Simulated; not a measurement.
**AlAs (F-43m): least direct gap against volume**

The cell of AlAs (F-43m) is scaled evenly and the response computed anew at each volume, on one mesh.

The structure is cubic, space group F-43m (No. 216). Conventional cell: a = 5.661 Å, b = 5.661 Å, c = 5.661 Å, α = 90.00°, β = 90.00°, γ = 90.00°. Around As on site c lie 4 Al at 2.45 Å. Al on site a is surrounded by 4 As at 2.45 Å.

Method: PBE, independent particles, k-mesh 8×8×8 with interpolation inside its cells, Gaussian parameter 0.1 eV.

Launch of the response step: `dft run input.yaml --threads 4 --pin off --max-ram 8192MiB --backend cpu --events-out ev --progress --plain --runs-dir out`. The series took 32 s in all, on 4 threads of Arm Neoverse V1, on a shared host.

```tsv
V/V₀	V (Å³, primitive cell)	least direct gap (eV)
0.94	42.63	2.553
0.96	43.54	2.381
0.98	44.44	?
1.00	45.35	2.054
1.02	46.26	1.898
1.04	47.16	1.747
1.06	48.07	1.601
```

For small changes the quantity should be close to linear in ln V.

Working, on the rows shown:

| x = ln(V/V₀) | y = least direct gap |
| --- | --- |
| -0.0618754 | 2.553 |
| -0.040822 | 2.381 |
| 0 | 2.054 |
| 0.0198026 | 1.898 |
| 0.0392207 | 1.747 |
| 0.0582689 | 1.601 |

Means: x̄ = 0.0024325, ȳ = 2.039. Σ(x − x̄)(y − ȳ) = -0.08553, Σ(x − x̄)² = 0.01079. Slope = -0.08553 / 0.01079 = -7.93; intercept = ȳ − slope · x̄ = 2.0583. The line misses the rows shown by at most 0.0048 eV.

Q: Fill in the last column of the withheld row.

A: At x = -0.020203 the line gives y = 2.2185 eV. The run gave 2.215 eV, so the interpolation is off by 0.0035 eV, 0.4 % of the range in the table.

Between the rows on either side of x = 0 the slope is (1.898 − 2.215) / (0.019803 − (-0.020203)) = -7.924. That is a volume deformation potential of -7.9 eV: the least direct gap on this mesh widens by 79 meV for each per cent of compression. PBE gaps are as a rule too small. Spin-orbit coupling is left out.

[Logs are printed without paths, hosts, clocks, repeated set-up lines and the standing remarks that a program may print on its own settings, such as how far it seeks lower states.]
